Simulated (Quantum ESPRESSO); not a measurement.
Some values are withheld and marked by numbers in brackets.

```xyz
3
Lattice="-2.557 0.000 2.557 0.000 2.557 2.557 -2.557 2.557 0.000" Properties=species:S:1:pos:R:3 pbc="T T T" subject="ZrO2 (Cubic zirconia): zone-centre phonons" method="DFT PBE, scalar-relativistic, plane waves, PseudoDojo norm-conserving pseudopotentials" program="Quantum ESPRESSO 7.5" settings_of_one_run="cutoff 92 Ry, 8×8×8 k-mesh, fixed occupations, response threshold 1.00e-18, field response on, q point (0, 0, 0)" notes="The database entry behind the starting cell differs from later determinations by our own check (about 0.5 % short). These are harmonic frequencies at zero temperature: anharmonic shifts and linewidths and thermal expansion are left out." space_group_after_relaxation="Fm-3m" volume_per_atom="11.1 Å³" gap_on_the_k_mesh="3.33 eV" highest_optical_zone_centre_mode_no_lo_to_term="550.5 cm⁻¹" lowest_optical_zone_centre_mode="219.3 cm⁻¹" highest_mode_moved_by_the_lo_to_term="[1]" mean_high_frequency_dielectric_constant="5.78" largest_born_charge_in_size_third_of_the_trace="5.75 e" mean_static_dielectric_constant="48.5" imaginary_optical_modes_at_the_zone_centre_no_q_mesh_in_this_session="none"
Zr    0.000    0.000    0.000
O    -3.835    3.835    3.835
O    -1.278    1.278    1.278
```

Q: Give the missing entries.

[1] highest mode moved by the LO-TO term (ZrO2 (Cubic zirconia)): 635.2 cm⁻¹. Along the directions run, the highest mode that the macroscopic field moves lies at 635 cm⁻¹.

Wall times in the study that this comes from, which may hold more runs than are used here (PBE, ZrO2, 3 atoms), on shared hosts:

| program | run | k-mesh | cutoff | hardware | runs | wall time |
| --- | --- | --- | --- | --- | --- | --- |
| Quantum ESPRESSO's pw.x | SCF | 6×6×6 | 92 Ry | 4 MPI ranks of Intel Xeon Platinum 8375C at 2.90GHz (Ice Lake) | 1 | 4 s |
| Quantum ESPRESSO's pw.x | cell relaxation | 8×8×8 | 110 Ry | 4 MPI ranks of Intel Xeon Platinum 8375C at 2.90GHz (Ice Lake) | 1 | 47 s |
| Quantum ESPRESSO's pw.x | SCF | 8×8×8 | 92 Ry | 4 MPI ranks of Intel Xeon Platinum 8375C at 2.90GHz (Ice Lake) | 7 | 11 to 69 s each |
| Quantum ESPRESSO's ph.x | phonons by linear response | 8×8×8 | 92 Ry | 4 MPI ranks of Intel Xeon Platinum 8375C at 2.90GHz (Ice Lake) | 5 | 3.1 to 3.4 min each |
| Quantum ESPRESSO's dynmat.x | zone-centre modes, IR and Raman | 8×8×8 | 92 Ry | 1 thread of Intel Xeon Platinum 8375C at 2.90GHz (Ice Lake) | 2 | 0.57 to 0.59 s each |

Each time is that of one step. Some steps read the files of earlier runs, which need not all be listed here.

[Host names and launcher messages were left out of these logs when they were recorded.]

[Logs are printed without paths, hosts, clocks, repeated set-up lines and the standing remarks that a program may print on its own settings, such as how far it seeks lower states.]

[Hosts, paths, dates, database ids (printed as entryN), source tags and the programs' standing remarks are cut or masked in the printed files.]
